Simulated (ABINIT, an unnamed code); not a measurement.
# Cd (Cadmium): electron-phonon coupling, part 2 of 6

Aim: phonons of metallic Cd (Cadmium) and how strongly they couple to the electrons.

ABINIT 10.8.3; DFT PBE, scalar-relativistic, plane waves, PseudoDojo norm-conserving pseudopotentials.

So far. Step 3 (Relaxation): The volume changes by +7.3 % in this run and stands +7.3 % from the first cell. Step 4 (Ground state): The cell stands at -0.75 GPa: the relaxation ran with a smoothed and higher cutoff, and the difference is a stress of the finite basis. The relaxed cell has a = 3.004, c = 5.929 Å (conventional setting).

In doubt: a PseudoDojo file used here is known to give poor structures and forces, so the values of those runs are not to be relied on.

**5. Linear response at Γ**

At q = 0 one unit cell holds all displacements. The response is solved for single atoms along the cell's directions, and symmetry skips those that follow from others. The crystal is treated as a metal, which screens a static field, so no field response is asked.

Contents of dfpt_gamma.abi:

```

# common to the responses
getwfk_filepath "gso_WFK"
kptopt 2
nqpt 1
qpt 0.0 0.0 0.0
asr 0
chneut 0

# displacements
rfphon 1
rfatpol 1 2
rfdir 1 1 1
tolvrs 1.0d-10
prtwf 0
prtpot 1

# basis, mesh and filling
ecut 47.0
ngkpt 12 12 6
nshiftk 1
shiftk 0.0 0.0 0.0
istwfk *1
occopt 7
tsmear 0.01
nband 29
nstep 100
diemac 1000000.0
prtebands 0
prtgsr 0

# cell and atoms
acell 5.67680495 5.67680495 11.20359616
rprim 
    1.0 0.0 0.0
    -0.5 0.8660254038 0.0
    0.0 0.0 1.0
ntypat 1
znucl 48
natom 2
typat 1 1
xred 
    1/3 2/3 0.25
    2/3 1/3 0.75
pp_dirpath "./pseudo"
pseudos "Cd.upf"
```

Run with:

```bash
> OMP_NUM_THREADS=1 mpirun -n 16 abinit dfpt_gamma.abi > dfpt_gamma.log
```

Numbers of over 12 decimals in the logs are rounded to 6 here.

dfpt_gamma.abo, the main output file:

```text
[banners, grids, parts of the stress and lines that vanish by symmetry left out]
- input  file    -> dfpt_gamma.abi
- output file    -> dfpt_gamma.abo
- root for input  files -> dfpt_gammai
- root for output files -> dfpt_gammao

 Symmetries : space group P6_3/m m c (#194); Bravais hP (primitive hexag.)
================================================================================
 Values of the parameters that define the memory need of the present run (RF).
     intxc =       0      iscf =       7    lmnmax =       6     lnmax =       6
     mgfft =      72  mpssoang =       3    mqgrid =    3458     natom =       2
  nloc_mem =       1    nspden =       1   nspinor =       1    nsppol =       1
      nsym =      24    n1xccc =    2501    ntypat =       1    occopt =       7
   xclevel =       2
-    mband =          29        mffmem =           1         mkmem =          28
-   mkqmem =          28        mk1mem =          28           mpw =        4837
      nfft =       93312          nkpt =         436
- my_mband =          29
================================================================================
================================================================================

--------------------------------------------------------------------------------
------------- Echo of variables that govern the present computation ------------
--------------------------------------------------------------------------------
-
- outvars: echo of selected default values
-   iomode0 =  0 , fftalg0 =312 , wfoptalg0 =  0
-
- outvars: echo of global parameters not present in the input file
-  max_nthreads =    1
-
 -outvars: echo values of preprocessed input variables
 [... echo left out ...]
================================================================================

 chkinp: Checking input parameters for consistency.

[...]
== DATASET  1 ==================================================================
-   mpi_nproc: 16, omp_nthreads: 1 (-1 if OMP is not activated)

--- !DatasetInfo
iteration_state: {dtset: 1, }
dimensions: {natom: 2, nkpt: 436, mband: 29, nsppol: 1, nspinor: 1, nspden: 1, mpw: 4837, }
cutoff_energies: {ecut:  47.0, pawecutdg:  -1.0, }
electrons: {nelect:   4.00000000E+01, charge:   0.00000000E+00, occopt:   7.00000000E+00, tsmear:   1.00000000E-02, }
meta: {optdriver: 1, rfphon: 1, }
...

 mkfilename: getwfk from: gso_WFK

 Real(R)+Recip(G) space primitive vectors, cartesian coordinates (Bohr,Bohr^-1):
 R(1)=  5.6768050  0.0000000  0.0000000  G(1)=  0.1761554  0.1017034  0.0000000
 R(2)= -2.8384025  4.9162573  0.0000000  G(2)=  0.0000000  0.2034068  0.0000000
 R(3)=  0.0000000  0.0000000 11.2035962  G(3)=  0.0000000  0.0000000  0.0892571
 Unit cell volume ucvol=  3.1267706E+02 bohr^3
 Angles (23,13,12)=  9.00000000E+01  9.00000000E+01  1.20000000E+02 degrees
 setup1 : take into account q-point for computing boxcut.

 getcut: wavevector=  0.0000  0.0000  0.0000  ngfft=  36  36  72
         ecut(hartree)=     47.000   => boxcut(ratio)=   2.05487

--- Pseudopotential description ------------------------------------------------
- pspini: atom type   1  psp file is ./pseudo/Cd.upf

   1.85316290E+03                                ecore*ucvol(ha*bohr**3)
--------------------------------------------------------------------------------

 ==>  initialize data related to q vector <==

 The list of irreducible perturbations for this q vector is:
    1)    idir= 1    ipert=   1
    2)    idir= 3    ipert=   1

[...]
The perturbation idir=   2  ipert=   1 is
 symmetric of a previously calculated perturbation.
 So, its SCF calculation is not needed.

 The perturbation idir=   1  ipert=   2 is
 symmetric of a previously calculated perturbation.
 So, its SCF calculation is not needed.

 The perturbation idir=   2  ipert=   2 is
 symmetric of a previously calculated perturbation.
 So, its SCF calculation is not needed.

 The perturbation idir=   3  ipert=   2 is
 symmetric of a previously calculated perturbation.
 So, its SCF calculation is not needed.

--------------------------------------------------------------------------------
 Perturbation wavevector (in red.coord.)   0.000000  0.000000  0.000000
 Perturbation : displacement of atom   1   along direction   1
 Found     2 symmetries that leave the perturbation invariant.

[...]
dfpt_looppert : total number of electrons, from k and k+q
  fully or partially occupied states are    4.000000E+01 and    4.000000E+01.
 Initialisation of the first-order wave-functions :
  ireadwf=   0

--- !BeginCycle
iteration_state: {dtset: 1, }
solver: {iscf: 7, nstep: 100, nline: 4, wfoptalg: 0, }
tolerances: {tolvrs: 1.00E-10, }
...

     iter   2DEtotal(Ha)        deltaE(Ha) residm    vres2
-ETOT  1   3.956182     -1.130E+04 8.514E+01 1.786E+02
 ETOT  2  6.30094775980297E-02 -3.893E+00 2.468E-01 9.410E+00
 ETOT  3  5.65692263290885E-02 -6.440E-03 1.456E-02 1.311E-01
 ETOT  4  5.65404223881387E-02 -2.880E-05 1.515E-02 4.411E-03
 ETOT  5  5.65388110745744E-02 -1.611E-06 2.451E-03 3.675E-04
[...]
At SCF step   10       vres2   =  5.08E-11 < tolvrs=  1.00E-10 =>converged.
[...]
Mean square residual over all n,k,spin=   62.618E-09; max=  17.601E-05

 Thirteen components of 2nd-order total energy (hartree) are
 1,2,3: 0th-order hamiltonian combined with 1st-order wavefunctions
     kin0=   1.08913752E+04 eigvalue=   5.45762623E+02  local=  -6.99773229E+03
 4,5,6: 1st-order hamiltonian combined with 1st and 0th-order wfs
 loc psp =  -9.78995083E+03  Hartree=   2.75788510E+03     xc=  -4.47011213E+02
 note that "loc psp" includes a xc core correction that could be resolved
 7,8,9: eventually, occupation + non-local contributions
    edocc=   1.33937337E+02     enl0=   4.42328933E+03   enl1=  -1.28250614E+04
 1-9 gives the relaxation energy (to be shifted if some occ is /=2.0)
   erelax=  -1.13075061E+04
 10,11,12 Non-relaxation  contributions : frozen-wavefunctions and Ewald
 fr.local=   5.00779240E+03 fr.nonlo=   6.41321381E+03  Ewald=   8.50706697E+00
 13,14 Frozen wf xc core corrections (1) and (2)
 frxc 1  =  -6.83297448E+02  frxc 2 =   5.61346820E+02
 Resulting in :
 2DEtotal=    0.5653865659E-01 Ha. Also 2DEtotal=    0.153849522219E+01 eV
    (2DErelax=   -1.1307506113E+04 Ha. 2DEnonrelax=    1.1307562652E+04 Ha)
    (  non-var. 2DEtotal :    5.6543512296E-02 Ha)

[...]
Perturbation wavevector (in red.coord.)   0.000000  0.000000  0.000000
 Perturbation : displacement of atom   1   along direction   3
 Found     6 symmetries that leave the perturbation invariant.

--------------------------------------------------------------------------------

--------------------------------------------------------------------------------

 dfpt_looppert : total number of electrons, from k and k+q
  fully or partially occupied states are    4.000000E+01 and    4.000000E+01.
 Initialisation of the first-order wave-functions :
  ireadwf=   0

--- !BeginCycle
iteration_state: {dtset: 1, }
solver: {iscf: 7, nstep: 100, nline: 4, wfoptalg: 0, }
tolerances: {tolvrs: 1.00E-10, }
...

     iter   2DEtotal(Ha)        deltaE(Ha) residm    vres2
-ETOT  1   16.573687348152     -4.638E+04 3.746E+02 2.844E+03
[...]
ETOT 11   1.631094     -8.586E-10 9.083E-05 4.123E-10
 ETOT 12   1.631094      2.830E-09 2.647E-04 8.890E-12

 At SCF step   12       vres2   =  8.89E-12 < tolvrs=  1.00E-10 =>converged.
[...]
Mean square residual over all n,k,spin=   13.102E-08; max=  26.469E-05

 Thirteen components of 2nd-order total energy (hartree) are
 1,2,3: 0th-order hamiltonian combined with 1st-order wavefunctions
     kin0=   4.23897087E+04 eigvalue=   2.12781215E+03  local=  -2.72169287E+04
 4,5,6: 1st-order hamiltonian combined with 1st and 0th-order wfs
 loc psp =  -4.31699864E+04  Hartree=   1.32220712E+04     xc=  -1.74946669E+03
 note that "loc psp" includes a xc core correction that could be resolved
 7,8,9: eventually, occupation + non-local contributions
    edocc=   5.04468804E+02     enl0=   1.71165883E+04   enl1=  -4.96185210E+04
 1-9 gives the relaxation energy (to be shifted if some occ is /=2.0)
   erelax=  -4.63942537E+04
 10,11,12 Non-relaxation  contributions : frozen-wavefunctions and Ewald
 fr.local=   2.01003031E+04 fr.nonlo=   2.48150048E+04  Ewald=   1.95157931E+03
 13,14 Frozen wf xc core corrections (1) and (2)
 frxc 1  =  -2.66303177E+03  frxc 2 =   2.19202936E+03
 Resulting in :
 2DEtotal=    0.1631093709E+01 Ha. Also 2DEtotal=    0.443843209155E+02 eV
    (2DErelax=   -4.6394253730E+04 Ha. 2DEnonrelax=    4.6395884824E+04 Ha)
    (  non-var. 2DEtotal :    1.6310974677E+00 Ha)

[...]
---- first-order wavefunction calculations are completed ----

 ==> Compute Derivative Database <==

 [... matrices left out ...]
  Phonon wavevector (reduced coordinates) :  0.00000  0.00000  0.00000
 Phonon energies in Hartree :
  -1.011062E-05 -1.011062E-05  1.137299E-05  1.314762E-04  1.314762E-04
   3.559520E-04
 Phonon frequencies in cm-1    :
- -2.219024E+00 -2.219024E+00  2.496083E+00  2.885569E+01  2.885569E+01
-  7.812244E+01

== END DATASET(S) ==============================================================
================================================================================

 -outvars: echo values of variables after computation
            acell      5.6768049500E+00  5.6768049500E+00  1.1203596160E+01 Bohr
           etotal      1.6310937089E+00
            fcart      0.0000000000E+00  0.0000000000E+00  0.0000000000E+00
           strten      0.0000000000E+00  0.0000000000E+00  0.0000000000E+00
================================================================================
```

This step gave:

```yaml
largest_acoustic_frequency_at_the_zone_centre_before_the_sum_rule: 2.5 cm⁻¹
highest_optical_zone_centre_mode_no_lo_to_term: 78.12 cm⁻¹
lowest_optical_zone_centre_mode: 28.86 cm⁻¹
```

The acoustic modes at Γ come out as far as 2.5 cm⁻¹ from zero, where they should vanish, a small numerical error.

**6. Phonons on a q mesh**

Linear response treats each wavevector of the 3×3×1 mesh in the unit cell; the first-order potentials are kept for the electron-phonon matrix elements.

Contents of dfpt_q.abi:

```
ndtset 2

# wavevectors
qpt1 0.3333333333 0.0 0.0
qpt2 0.3333333333 0.3333333333 0.0

# displacements
getwfk_filepath "gso_WFK"
getwfq_filepath "gso_WFK"
kptopt 3
nqpt 1
rfphon 1
rfatpol 1 2
rfdir 1 1 1
tolvrs 1.0d-10
prtwf 0
prtpot 1

# basis, mesh and filling
ecut 47.0
ngkpt 12 12 6
nshiftk 1
shiftk 0.0 0.0 0.0
istwfk *1
occopt 7
tsmear 0.01
nband 29
nstep 100
diemac 1000000.0
prtebands 0
prtgsr 0

# cell and atoms
acell 5.67680495 5.67680495 11.20359616
rprim 
    1.0 0.0 0.0
    -0.5 0.8660254038 0.0
    0.0 0.0 1.0
ntypat 1
znucl 48
natom 2
typat 1 1
xred 
    1/3 2/3 0.25
    2/3 1/3 0.75
pp_dirpath "./pseudo"
pseudos "Cd.upf"
```

Run with:

```bash
> OMP_NUM_THREADS=1 mpirun -n 16 abinit dfpt_q.abi > dfpt_q.log
```

dfpt_q.abo, the main output file:

```text
[banners, grids, parts of the stress and lines that vanish by symmetry left out]
- input  file    -> dfpt_q.abi
- output file    -> dfpt_q.abo
- root for input  files -> dfpt_qi
[...]
DATASET    1 : space group P6_3/m m c (#194); Bravais hP (primitive hexag.)
[...]
nfft =       93312          nkpt =         864
[...]
DATASET    2 : space group P6_3/m m c (#194); Bravais hP (primitive hexag.)
[...]
nfft =       93312          nkpt =         864
[...]
== DATASET  1 ==================================================================
[...]
cutoff_energies: {ecut:  47.0, pawecutdg:  -1.0, }
[...]
Perturbation : displacement of atom   1   along direction   1
[...]
-ETOT  1   5.795121     -1.189E+04 8.377E+01 1.039E+03
 ETOT  2   1.713350     -4.082E+00 3.616E+01 2.371E+02
 ETOT  3   1.692859     -2.049E-02 1.889E+00 1.058E+01
 ETOT  4   1.692309     -5.500E-04 1.507E+01 2.625E+00
 ETOT  5   1.691792     -5.168E-04 4.567E+00 1.040E-02
[...]
At SCF step   12       vres2   =  1.04E-11 < tolvrs=  1.00E-10 =>converged.
[...]
Perturbation : displacement of atom   1   along direction   2
[...]
-ETOT  1   4.411134     -1.138E+04 8.441E+01 1.362E+02
[...]
At SCF step   10       vres2   =  2.96E-11 < tolvrs=  1.00E-10 =>converged.
[...]
Perturbation : displacement of atom   1   along direction   3
[...]
-ETOT  1   16.973438353476     -4.516E+04 3.678E+02 1.811E+03
[...]
At SCF step   12       vres2   =  6.65E-12 < tolvrs=  1.00E-10 =>converged.
[...]
Phonon wavevector (reduced coordinates) :  0.33333  0.00000  0.00000
 Phonon energies in Hartree :
[...]
Phonon frequencies in cm-1    :
-  1.599431E+01  5.357934E+01  6.010028E+01  6.175296E+01  1.215520E+02
-  1.251178E+02
[...]
== DATASET  2 ==================================================================
[...]
cutoff_energies: {ecut:  47.0, pawecutdg:  -1.0, }
[...]
Perturbation : displacement of atom   1   along direction   1
[...]
-ETOT  1   5.926799     -1.177E+04 8.054E+01 2.526E+02
[...]
At SCF step   11       vres2   =  3.87E-11 < tolvrs=  1.00E-10 =>converged.
[...]
Perturbation : displacement of atom   1   along direction   3
[...]
-ETOT  1   16.818775812281     -4.472E+04 3.852E+02 1.223E+03
[...]
ETOT 10  0.349064      1.091E-09 1.233E+02 1.337E-10
 ETOT 11  0.349064     -8.949E-10 4.395E+01 5.337E-12
 At SCF step   11       vres2   =  5.34E-12 < tolvrs=  1.00E-10 =>converged.
[...]
Phonon wavevector (reduced coordinates) :  0.33333  0.33333  0.00000
 Phonon energies in Hartree :
[...]
Phonon frequencies in cm-1    :
-  2.556791E+01  2.556792E+01  1.118281E+02  1.177655E+02  1.177655E+02
-  1.193400E+02
[...]
strten1     0.0000000000E+00  0.0000000000E+00  0.0000000000E+00
           strten2     0.0000000000E+00  0.0000000000E+00  0.0000000000E+00
================================================================================
```

Read from the output:

| Quantity | Value |
| --- | --- |
| lowest mode on the q mesh (acoustic ones at the zone centre apart) | 15.99 cm⁻¹ |

Frequencies (cm⁻¹) before the sum rule at the irreducible wavevectors but Γ, which is solved apart; negative means imaginary. Frequencies by wavevector:

```csv
q (fractions),star,mode 1,mode 2,mode 3,mode 4,mode 5,mode 6
0.3333 0 0,6,15.99,53.58,60.1,61.75,121.5,125.1
0.3333 0.3333 0,2,25.57,25.57,111.8,117.8,117.8,119.3
```

(Continued in part 3 of 6.)

[Host names and launcher messages were left out of these logs when they were recorded.]

[Logs are printed without paths, hosts, clocks, repeated set-up lines and the standing remarks that a program may print on its own settings, such as how far it seeks lower states.]

[Hosts, paths, dates, database ids (printed as entryN), source tags and the programs' standing remarks are cut or masked in the printed files.]
